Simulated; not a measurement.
# Sharvin conductance of Zn (P6_3/mmc), part 2 of 2

Is Zn (P6_3/mmc) a good ballistic conductor?

unnamed code; plane-wave DFT, PBE, PAW files; ballistic transport by layer matching (Landauer), zero bias.

So far, lead conductance per cell (G₀): step 3 (current along the normal of (001)) 0.649.

## 5. Current along the normal of (102)

The cell is set up so that its first two vectors span the (102) plane. A perfect crystal passes every channel, so the count of right-moving states at the Fermi level is the result.

This run holds the same structure in another cell (a 2.665 → 6.766 Å, b 4.947 → 2.665 Å, β 90.0 → 133.0°).

Contents of input.yaml:

```yaml
crystal:
  lattice:
    - [6.7655981266, 0.0, 0.0]
    - [0.0, 2.6648, 0.0]
    - [-3.1487943448, 0.0, 3.3746957336]
  atoms:
    - { symbol: Zn, position: [0.75, 0.0, 0.0833333333] }
    - { symbol: Zn, position: [0.25, 0.5, 0.4166666667] }
    - { symbol: Zn, position: [0.75, 0.5, 0.5833333333] }
    - { symbol: Zn, position: [0.25, 0.0, 0.9166666667] }
hamiltonian:
  xc: pbe
scf:
  occupations: { method: fermi_dirac, width: 0.05 }
kpoints:
  mp_grid: { grid: [8, 15, 12] }
output:
  transmission:
    leads: [[0, 0]]
    kmesh: [18, 32]
    e_range: [-0.27, 0.27]
    de: 0.036
```

Command:

```
dft run input.yaml --threads 4 --pin off --max-ram 14336MiB --backend cpu --events-out ev --progress --plain --runs-dir out
```

Numbers of over 12 decimals in the logs are rounded to 6 here.

The program printed:

```text
Warning: crystal.symmetry: narrowed to the stabiliser of the k-point mesh — unitary ops 16 → 8; excluded 8 operations that carry a point of the 8×15×12 mesh (shift [0, 0, 0]) off the mesh (the run samples exactly the mesh kpoints.mp_grid names, as under crystal.symmetry.detect: false, and its converged state has the mesh's symmetry, not the crystal's; ε∞, the Born charges and the force constants of a linear response (`dielectric:` by the response, `phonons.method: dfpt`) are averaged over those of the crystal's operations that the state keeps within a tolerance, where `mesh_tensors`, `unaveraged_element` or `gamma_mean_max_change_ev_ang2` stands beside them; [rest of the remark cut]
[...]
Crystal: 4 atoms, lattice volume = 60.842 Å³
Basis set: ecut = 420 eV, 1199 PW (Γ)
Bands: 29, of which v1, the nominal top of the filled ones, is band 24 counted from 1 (23 counted from 0)
Symmetry: 8 space group operations
k-points: 400 of 1440
[...]
SCF iter   1: F=—  HF=-13276.118945 eV  |F-HF|=—  |Δ(HF+E_count)|=         —  Δρ=9.78e-4  dr2=3.36e-4  ethr=1.77e-3  ⟨swp⟩=5.9  Hψ=48105  notcnv=0
[...]
SCF iter   6: F=-13276.119970 eV  HF=-13276.119970 eV  |F-HF|=2.50e-9  |Δ(HF+E_count)|=   4.93e-8  Δρ=3.48e-6  dr2=4.01e-9  ethr=2.08e-10  ⟨swp⟩=4.7  Hψ=40010  notcnv=0
SCF 1 converged in 6 iterations: F = -13276.119970 eV  dr2 = 4.01e-9
[...]
transmission: 85 of 850 steps passed
transmission: 170 of 850 steps passed
[...]
transmission: 850 of 850 steps passed
SCF converged after 6 iterations
Free energy (F): -13276.119970 eV
[...]
Internal energy: -13276.112952 eV  (E = F + TS)
E sigma→0 (E₀):  -13276.116461 eV
Entropy (-TS):   -0.007018 eV (-1.755 meV/atom)
Fermi energy:    11.102008 eV
[...]
--- Band table (eV; the first three rows and the last of 400) ---
  k-point 0: bands = [... 20 lower, 4.1759, 7.4099, 8.0143, 8.2059, 8.8834, 13.6538, 14.5735, 15.1207, ... 1 higher]
  k-point 1: bands = [... 20 lower, 4.1616, 6.7126, 7.3693, 8.9138, 9.8263, 12.6462, 14.2959, 15.8040, ... 1 higher]
  k-point 2: bands = [... 20 lower, 4.1214, 5.9904, 6.4325, 10.2300, 10.2423, 11.9229, 14.5165, 16.2375, ... 1 higher]
  k-point 399: bands = [... 20 lower, 7.7684, 7.7684, 9.3596, 9.3596, 13.4046, 13.4046, 14.3831, 14.3831, ... 1 higher]
--- Transmission ---
  basis      : 163 plane waves across, 5 finite elements along
  points     : 170, standing for a mesh of 18 x 32
[...]
crystal 0  : Zn4, at the sites [0, 0], period 3.3747 Å: whole cells are its period
[...]
filled         : 37.8 meV over the level at which it is neutral
    channels       : 1.869792e0 a spin
[...]
slowest decay  : 0.0263 /Å at (0.3333, 0.5000)
```

It took 6.4 min on 4 threads of Arm Neoverse V1, shared host; peak memory 0.75 GiB.

Numbers from this step:

- free energy: -13276.1200 eV
- energy at zero smearing: -13276.1165 eV
- Fermi energy: 11.10 eV
- cell area: 18.03 Å²
- ballistic conductance of the lead: 8.09e14 S/m²
- estimated errors of the lead's conductance: 0, 5.1, 1.7 % (band edges, k-mesh, distance from neutral)
- lead conductance per cell: 1.882 G₀

Per spin. The open channels, zone mean, lead by energy, zero at the Fermi level:

| energy (eV) | open channels, zone mean, lead |
| --- | --- |
| -0.270 | 2.06 |
| -0.234 | 2.02 |
| -0.198 | 2.00 |
| -0.162 | 2.01 |
| -0.126 | 1.99 |
| -0.090 | 1.94 |
| -0.054 | 1.93 |
| -0.018 | 1.90 |
| 0.018 | 1.87 |
| 0.054 | 1.81 |
| 0.090 | 1.81 |
| 0.126 | 1.84 |
| 0.162 | 1.87 |
| 0.198 | 1.89 |
| 0.234 | 1.95 |
| 0.270 | 1.99 |

Open channels over k1 and k2. At -0.0180 eV from the Fermi level (the log's summary may quote the solved energy on the other side of it).

Ten even steps from '_' (0.00) to '@' (4.00), each cell a mean:
```
______==========================____
__..==--------------------------==..
@@%%++------==============------++%%
##====**##**%%%%%%%%%%%%%%**##**====
==****##########################****
::----******##############******----
====::======++++##**##++++======::==
++++::::++++++++--::--++++++++::::++
======::--======::::::======--::====
++++++::::++==::::::::::==++::::++++
======::::--::::::::::::::--::::====
======::::==--::::::::::--==::::====
++++++::::++++==::::::==++++::::++++
++++::::==++++++--::--++++++==::::++
++++::--++++++++**++**++++++++--::++
==--::++++++##############++++++::--
::****##########################****
++++++####++##############++####++++
@@##++--++++**************++++--++##
::====::::::::::::::::::::::::::====
____..==========================..__
______==========================____
```
Columns: k1 (b1) from -0.5 to 0.444; rows upwards: k2 (b2) from -0.5 to 0.469.

K parallel (0, 0); listed up to 1.5 Å⁻¹. The Im kz of the slowest decaying states by energy, zero at the Fermi level:

| energy (eV) | decay 1 (Å⁻¹) | decay 2 (Å⁻¹) | decay 3 (Å⁻¹) |
| --- | --- | --- | --- |
| -0.270 | 0.0620 | 0.979 | 1.23 |
| -0.234 | 0.0633 | 0.976 | 1.23 |
| -0.198 | 0.0643 | 0.972 | 1.23 |
| -0.162 | 0.0651 | 0.969 | 1.23 |
| -0.126 | 0.0658 | 0.966 | 1.23 |
| -0.090 | 0.0662 | 0.963 | 1.23 |
| -0.054 | 0.0665 | 0.959 | 1.22 |
| -0.018 | 0.0667 | 0.956 | 1.22 |
| 0.018 | 0.0666 | 0.952 | 1.22 |
| 0.054 | 0.0664 | 0.949 | 1.22 |
| 0.090 | 0.0661 | 0.945 | 1.22 |
| 0.126 | 0.0655 | 0.942 | 1.22 |
| 0.162 | 0.0648 | 0.938 | 1.22 |
| 0.198 | 0.0640 | 0.934 | 1.22 |
| 0.234 | 0.0629 | 0.931 | 1.22 |
| 0.270 | 0.0616 | 0.927 | 1.22 |

The ballistic conductance of the lead is 8.1e14 S/m², 14 % over the 7.1e14 S/m² of the last finished run.

## 6. Figures of merit

This step: plane-wave DFT, PBE, PAW files; ballistic transport by layer matching (Landauer), zero bias; Drude sums at 300 K from the states by energy.

This step gave:

```yaml
neutral_level: -0.1274 eV from the run's Fermi level
dos_at_the_fermi_level: 0.4125 states/eV a cell
dos_at_the_fermi_level_per_atom: 0.2062 states/eV an atom
plasma_energies: 8.472, 8.472, 9.956 eV
r_m_s_fermi_speed: 1510888 m/s
resistivity_x_relaxation_time_principal_values: 4.94e-22, 6.82e-22, 6.82e-22 Ω m s
resistivity_x_relaxation_time: 6.05e-22 Ω m s
```

Conductivity over relaxation time, 300 K, Cartesian axes of the cell (S/(m s)):

```
1466750000000000065536                  -2694                      0
                 -2694 1466750000000000065536                      0
                     0                      0 2025640000000000000000
```

Density of states, thermal kernel of 300 K against energy, zero at the neutral level; read off at these points:

energy (eV), density of states, thermal kernel of 300 K (states/eV a cell) and a bar from the least value:
```
    -1.50      0.624 ####################
    -1.35      0.604 ##################
    -1.20      0.583 ################
    -1.05      0.563 ##############
    -0.95      0.549 #############
    -0.80      0.528 ###########
    -0.65      0.507 #########
    -0.50      0.486 #######
    -0.35      0.465 ######
    -0.20      0.443 ####
    -0.05      0.421 ##
     0.00      0.412 #
     0.05      0.404 
     0.20      0.481 #######
     0.35      0.532 ############
     0.50      0.564 ###############
     0.65      0.590 #################
     0.80      0.613 ###################
     0.95      0.616 ###################
     1.05      0.628 ####################
     1.20      0.658 #######################
     1.35      0.701 ###########################
     1.50      0.735 ##############################
```

Squared plasma energy against chemical potential, zero at the neutral level:

| chemical potential (eV) | xx = yy (eV²) | zz (eV²) |
| --- | --- | --- |
| -1.50 | 106 | 111 |
| -1.40 | 106 | 111 |
| -1.30 | 105 | 111 |
| -1.20 | 104 | 110 |
| -1.10 | 103 | 110 |
| -1.00 | 102 | 109 |
| -0.90 | 99.8 | 108 |
| -0.80 | 97.9 | 108 |
| -0.65 | 94.6 | 107 |
| -0.55 | 92.2 | 106 |
| -0.45 | 89.6 | 105 |
| -0.35 | 86.5 | 104 |
| -0.25 | 82.7 | 102 |
| -0.15 | 78.5 | 101 |
| -0.05 | 74.0 | 99.8 |
| 0.00 | 71.8 | 99.1 |
| 0.05 | 69.6 | 98.5 |
| 0.15 | 66.6 | 98.5 |
| 0.25 | 66.8 | 100 |
| 0.35 | 69.0 | 103 |
| 0.45 | 72.5 | 107 |
| 0.55 | 76.8 | 111 |
| 0.65 | 81.7 | 115 |
| 0.80 | 89.6 | 123 |
| 0.90 | 95.4 | 128 |
| 1.00 | 103 | 134 |
| 1.10 | 112 | 141 |
| 1.20 | 122 | 147 |
| 1.30 | 132 | 153 |
| 1.40 | 143 | 159 |
| 1.50 | 153 | 163 |

The last column is rho x lambda for a spherical Fermi surface alone. Sharvin, by row:

| run | G per area (S/m²) | 0.75 / (G per area) (Ω m²) |
| --- | --- | --- |
| hkl001 | 8.18e14 | 9.17e-16 |
| hkl100 | 7.09e14 | 1.06e-15 |
| hkl102 | 8.09e14 | 9.27e-16 |

## 7. Transmission mesh of span 20 Å

This rung of the mesh ladder takes 10×10 points.

This step: plane-wave DFT, PBE, PAW files; ballistic transport by layer matching (Landauer), zero bias.

System of this step: Zn. It takes space group P6_3/mmc (No. 194, hexagonal). The conventional cell has a = 2.665 Å, b = 2.665 Å, c = 4.947 Å, α = 90.00°, β = 90.00°, γ = 120.00°. Nearest to Zn lie 12 Zn at 2.66 to 2.91 Å. built on the (0 0 1) plane.

Contents of input.yaml:

```yaml
crystal:
  lattice:
    - [2.6648, 0.0, 0.0]
    - [-1.3324, 2.307784496, 0.0]
    - [0.0, 0.0, 4.9467]
  atoms:
    - { symbol: Zn, position: [0.6666666667, 0.3333333333, 0.25] }
    - { symbol: Zn, position: [0.3333333333, 0.6666666667, 0.75] }
hamiltonian:
  xc: pbe
scf:
  occupations: { method: fermi_dirac, width: 0.05 }
kpoints:
  mp_grid: { grid: [17, 17, 8] }
output:
  transmission:
    leads: [[0, 0]]
    kmesh: [10, 10]
    e_range: [-0.27, 0.27]
    de: 0.036
```

The program printed:

```text
[...]
Crystal: 2 atoms, lattice volume = 30.421 Å³
Basis set: ecut = 420 eV, 611 PW (Γ)
Bands: 16, of which v1, the nominal top of the filled ones, is band 12 counted from 1 (11 counted from 0)
Symmetry: 24 space group operations
[...]
k-points: 165 of 2312
[...]
SCF iter   1: F=—  HF=-6638.053641 eV  |F-HF|=—  |Δ(HF+E_count)|=         —  Δρ=1.01e-3  dr2=1.60e-4  ethr=1.77e-3  ⟨swp⟩=5.2  Hψ=13126  notcnv=0
[...]
SCF iter   6: F=-6638.053797 eV  HF=-6638.053797 eV  |F-HF|=7.28e-11  |Δ(HF+E_count)|=   2.66e-8  Δρ=9.51e-7  dr2=1.65e-10  ethr=4.17e-10  ⟨swp⟩=3.4  Hψ=7746  notcnv=0
SCF 1 converged in 6 iterations: F = -6638.053797 eV  dr2 = 1.65e-10
[...]
transmission: 14 of 98 steps passed
transmission: 21 of 98 steps passed
[...]
transmission: 98 of 98 steps passed
SCF converged after 6 iterations
Free energy (F): -6638.053797 eV
[...]
Internal energy: -6638.048455 eV  (E = F + TS)
E sigma→0 (E₀):  -6638.051126 eV
Entropy (-TS):   -0.005342 eV (-2.671 meV/atom)
Fermi energy:    10.999501 eV
[...]
--- Band table (eV; the first three rows and the last of 165) ---
  k-point 0: bands = [... 8 lower, 3.7683, 3.9769, 3.9769, 7.4093, 8.0148, 24.5800, 28.1381, 28.3939]
  k-point 1: bands = [... 8 lower, 3.7795, 3.9714, 3.9714, 6.1872, 9.4434, 23.0026, 28.4878, 28.4878]
  k-point 2: bands = [... 8 lower, 3.8093, 3.9548, 3.9548, 4.9411, 11.3224, 20.5063, 28.7630, 28.7630]
  k-point 164: bands = [... 8 lower, 3.9707, 3.9707, 11.6199, 11.6199, 12.5623, 12.5623, 13.9356, 13.9356]
--- Transmission ---
  basis      : 55 plane waves across, 7 finite elements along
  points     : 14, standing for a mesh of 10 x 10
[...]
crystal 0  : Zn2, at the sites [0, 0], period 4.9467 Å: whole cells are its period
[...]
filled         : 23.1 meV under the level at which it is neutral
    channels       : 6.100000e-1 a spin
[...]
slowest decay  : 0.0523 /Å at (0.3000, 0.1000)
```

Run time: 3.5 s. Hardware: 4 threads; peak memory 0.34 GiB; 13 s of CPU time.

The run finished with changed settings (output.transmission.kmesh = [10, 10]); it serves as a test.

## 8. Transmission mesh of span 40 Å

This rung of the mesh ladder takes 18×18 points.

input.yaml, as its differences from that of step 7:

```diff
@@ -17,3 +17,3 @@
     leads: [[0, 0]]
-    kmesh: [10, 10]
+    kmesh: [18, 18]
     e_range: [-0.27, 0.27]
```

The program printed:

```text
[...]
Crystal: 2 atoms, lattice volume = 30.421 Å³
Basis set: ecut = 420 eV, 611 PW (Γ)
Bands: 16, of which v1, the nominal top of the filled ones, is band 12 counted from 1 (11 counted from 0)
Symmetry: 24 space group operations
[...]
k-points: 165 of 2312
[...]
SCF iter   1: F=—  HF=-6638.053641 eV  |F-HF|=—  |Δ(HF+E_count)|=         —  Δρ=1.01e-3  dr2=1.60e-4  ethr=1.77e-3  ⟨swp⟩=5.2  Hψ=13126  notcnv=0
[...]
SCF iter   6: F=-6638.053797 eV  HF=-6638.053797 eV  |F-HF|=7.28e-11  |Δ(HF+E_count)|=   2.66e-8  Δρ=9.51e-7  dr2=1.65e-10  ethr=4.17e-10  ⟨swp⟩=3.4  Hψ=7746  notcnv=0
SCF 1 converged in 6 iterations: F = -6638.053797 eV  dr2 = 1.65e-10
[...]
transmission: 28 of 259 steps passed
transmission: 56 of 259 steps passed
[...]
transmission: 259 of 259 steps passed
SCF converged after 6 iterations
Free energy (F): -6638.053797 eV
[...]
Internal energy: -6638.048455 eV  (E = F + TS)
E sigma→0 (E₀):  -6638.051126 eV
Entropy (-TS):   -0.005342 eV (-2.671 meV/atom)
Fermi energy:    10.999501 eV
[...]
--- Band table (eV; the first three rows and the last of 165) ---
  k-point 0: bands = [... 8 lower, 3.7683, 3.9769, 3.9769, 7.4093, 8.0148, 24.5800, 28.1381, 28.3939]
  k-point 1: bands = [... 8 lower, 3.7795, 3.9714, 3.9714, 6.1872, 9.4434, 23.0026, 28.4878, 28.4878]
  k-point 2: bands = [... 8 lower, 3.8093, 3.9548, 3.9548, 4.9411, 11.3224, 20.5063, 28.7630, 28.7630]
  k-point 164: bands = [... 8 lower, 3.9707, 3.9707, 11.6199, 11.6199, 12.5623, 12.5623, 13.9356, 13.9356]
--- Transmission ---
  basis      : 55 plane waves across, 7 finite elements along
  points     : 37, standing for a mesh of 18 x 18
[...]
crystal 0  : Zn2, at the sites [0, 0], period 4.9467 Å: whole cells are its period
[...]
filled         : 146.8 meV under the level at which it is neutral
    channels       : 6.512346e-1 a spin
[...]
slowest decay  : 0.0414 /Å at (0.3889, 0.0556)
```

The job ended after 7 s (4 threads; peak memory 0.35 GiB).

The run finished with changed settings (output.transmission.kmesh = [18, 18]); it serves as a test.

## 9. Transmission mesh of span 130 Å: output.transmission.kmesh = [58, 58]

This rung of the mesh ladder takes 58×58 points.

input.yaml, as its differences from that of step 8:

```diff
@@ -17,3 +17,3 @@
     leads: [[0, 0]]
-    kmesh: [18, 18]
+    kmesh: [58, 58]
     e_range: [-0.27, 0.27]
```

The program printed:

```text
[...]
Crystal: 2 atoms, lattice volume = 30.421 Å³
Basis set: ecut = 420 eV, 611 PW (Γ)
Bands: 16, of which v1, the nominal top of the filled ones, is band 12 counted from 1 (11 counted from 0)
Symmetry: 24 space group operations
[...]
k-points: 165 of 2312
[...]
SCF iter   1: F=—  HF=-6638.053641 eV  |F-HF|=—  |Δ(HF+E_count)|=         —  Δρ=1.01e-3  dr2=1.60e-4  ethr=1.77e-3  ⟨swp⟩=5.2  Hψ=13126  notcnv=0
[...]
SCF iter   6: F=-6638.053797 eV  HF=-6638.053797 eV  |F-HF|=7.28e-11  |Δ(HF+E_count)|=   2.66e-8  Δρ=9.51e-7  dr2=1.65e-10  ethr=4.17e-10  ⟨swp⟩=3.4  Hψ=7746  notcnv=0
SCF 1 converged in 6 iterations: F = -6638.053797 eV  dr2 = 1.65e-10
[...]
transmission: 217 of 2170 steps passed
transmission: 434 of 2170 steps passed
[...]
transmission: 2170 of 2170 steps passed
SCF converged after 6 iterations
Free energy (F): -6638.053797 eV
[...]
Internal energy: -6638.048455 eV  (E = F + TS)
E sigma→0 (E₀):  -6638.051126 eV
Entropy (-TS):   -0.005342 eV (-2.671 meV/atom)
Fermi energy:    10.999501 eV
[...]
--- Band table (eV; the first three rows and the last of 165) ---
  k-point 0: bands = [... 8 lower, 3.7683, 3.9769, 3.9769, 7.4093, 8.0148, 24.5800, 28.1381, 28.3939]
  k-point 1: bands = [... 8 lower, 3.7795, 3.9714, 3.9714, 6.1872, 9.4434, 23.0026, 28.4878, 28.4878]
  k-point 2: bands = [... 8 lower, 3.8093, 3.9548, 3.9548, 4.9411, 11.3224, 20.5063, 28.7630, 28.7630]
  k-point 164: bands = [... 8 lower, 3.9707, 3.9707, 11.6199, 11.6199, 12.5623, 12.5623, 13.9356, 13.9356]
--- Transmission ---
  basis      : 55 plane waves across, 7 finite elements along
  points     : 310, standing for a mesh of 58 x 58
[...]
crystal 0  : Zn2, at the sites [0, 0], period 4.9467 Å: whole cells are its period
[...]
filled         : 65.0 meV under the level at which it is neutral
    channels       : 6.637931e-1 a spin
[...]
slowest decay  : 0.0137 /Å at (0.1897, 0.1724)
```

It took 50 s on 4 threads; peak memory 0.35 GiB.

This step gave:

```yaml
free_energy: -6638.0538 eV
energy_at_zero_smearing: -6638.0511 eV
fermi_energy: 11.00 eV
cell_area: 6.150 Å²
ballistic_conductance_of_the_lead: 8.43e14 S/m²
estimated_errors_of_the_lead_s_conductance: 0, 2.5, 1.6 % (band edges, k-mesh, distance from neutral)
lead_conductance_per_cell: 0.6692 G₀
```

Per spin. Table of open channels, zone mean, lead by energy, zero at the Fermi level:

| energy (eV) | open channels, zone mean, lead |
| --- | --- |
| -0.270 | 0.714 |
| -0.234 | 0.716 |
| -0.198 | 0.716 |
| -0.162 | 0.708 |
| -0.126 | 0.683 |
| -0.090 | 0.687 |
| -0.054 | 0.680 |
| -0.018 | 0.678 |
| 0.018 | 0.664 |
| 0.054 | 0.664 |
| 0.090 | 0.651 |
| 0.126 | 0.637 |
| 0.162 | 0.633 |
| 0.198 | 0.632 |
| 0.234 | 0.633 |
| 0.270 | 0.644 |

Open channels over k1 and k2. At -0.0180 eV from the Fermi level (the log's summary may quote the solved energy on the other side of it).

Values, 12 rows by 16 columns, each cell a mean:
```
0.00 0.16 0.96 0.83 0.83 0.83 0.74 0.36 0.00 0.00 0.05 0.68 1.02 0.84 0.00 0.00
0.64 0.81 0.13 0.09 0.34 0.34 0.34 0.21 0.41 0.61 0.44 0.50 1.58 1.45 0.84 0.34
1.00 0.40 0.21 0.95 1.00 1.00 1.00 0.96 0.69 0.31 0.60 1.00 1.00 1.41 1.25 1.00
1.00 0.38 0.52 1.00 1.00 1.00 1.00 1.00 1.00 0.99 0.58 0.39 0.94 0.86 0.16 0.65
0.69 0.45 0.51 1.00 1.00 1.00 1.00 1.00 1.00 1.00 1.00 0.79 0.28 0.85 0.13 0.00
0.03 0.57 0.09 0.98 1.00 1.00 1.00 1.00 1.00 1.00 1.00 1.00 0.76 0.22 0.43 0.00
0.00 0.18 0.57 0.37 1.00 1.00 1.00 1.00 1.00 1.00 1.00 1.00 1.00 0.45 0.47 0.29
0.19 0.00 0.71 0.51 0.42 0.97 1.00 1.00 1.00 1.00 1.00 1.00 1.00 0.79 0.11 0.93
0.93 0.55 0.82 1.00 0.75 0.30 0.85 1.00 1.00 1.00 1.00 1.00 1.00 0.79 0.10 1.00
1.00 1.09 1.46 1.07 1.03 0.91 0.38 0.34 0.76 0.97 1.00 1.00 0.90 0.29 0.18 1.00
0.20 0.37 1.34 1.39 0.76 0.18 0.42 0.49 0.34 0.26 0.17 0.17 0.09 0.23 0.68 0.53
0.00 0.00 0.57 1.00 0.94 0.36 0.01 0.00 0.08 0.50 0.96 1.00 1.00 1.00 0.28 0.00
```
Columns: k1 (b1) from -0.5 to 0.483; rows upwards: k2 (b2) from -0.5 to 0.483.

## 10. Conductance against the mesh

This step: plane-wave DFT, PBE, PAW files; ballistic transport by layer matching (Landauer), zero bias; conductance against the mesh across the current.

Table of ballistic conductance of the lead by span of the mesh:

| span of the mesh (Å) | ballistic conductance of the lead (S/m²) |
| --- | --- |
| 20.0 | 7.7e14 |
| 40.0 | 8.4e14 |
| 80.0 | 8.2e14 |
| 130.0 | 8.4e14 |

## 11. What came out

| Item | Value |
| --- | --- |
| Sharvin conductance along the normal of (001) | 8.2e14 S/m² |
| Sharvin conductance along the normal of (100) | 7.1e14 S/m² |
| Sharvin conductance along the normal of (102) | 8.1e14 S/m² |
| DOS at the Fermi level per atom | 0.206 states/eV an atom |
| r.m.s. Fermi speed | 1.5e6 m/s |
| resistivity × relaxation time | 6.0e-22 Ω m s |

What this shows: Zn (P6_3/mmc) conducts ballistically at 0.71 to 0.82×10¹⁵ S/m², below copper's free-electron value, G0 k_F²/4π = 1.14×10¹⁵ S/m² for k_F = 1.36 Å⁻¹. The mean over these directions is 0.78×10¹⁵ S/m²; for a spherical Fermi surface 3/(4 G/A) would give ρλ = 9.6×10⁻¹⁶ Ω m², and narrow wires want a small ρλ. The best direction conducts 15 % more than the worst, well beyond the error estimate of up to 7.5 % for each. This Fermi surface has several sheets, so the spherical formula is a guide alone. With the measured resistivity, 6.06 µΩ cm at 300 K (CRC Handbook of Chemistry and Physics, 84th ed., 2003, Electrical Resistivity of Pure Metals), ρτ gives a relaxation time of 10.0 fs and a mean free path near 15 nm. A ballistic conductance counts channels; it says nothing of how often electrons scatter.

[Logs are printed without paths, hosts, clocks, repeated set-up lines and the standing remarks that a program may print on its own settings, such as how far it seeks lower states.]

[Hosts, paths, dates, database ids (printed as entryN), source tags and the programs' standing remarks are cut or masked in the printed files.]
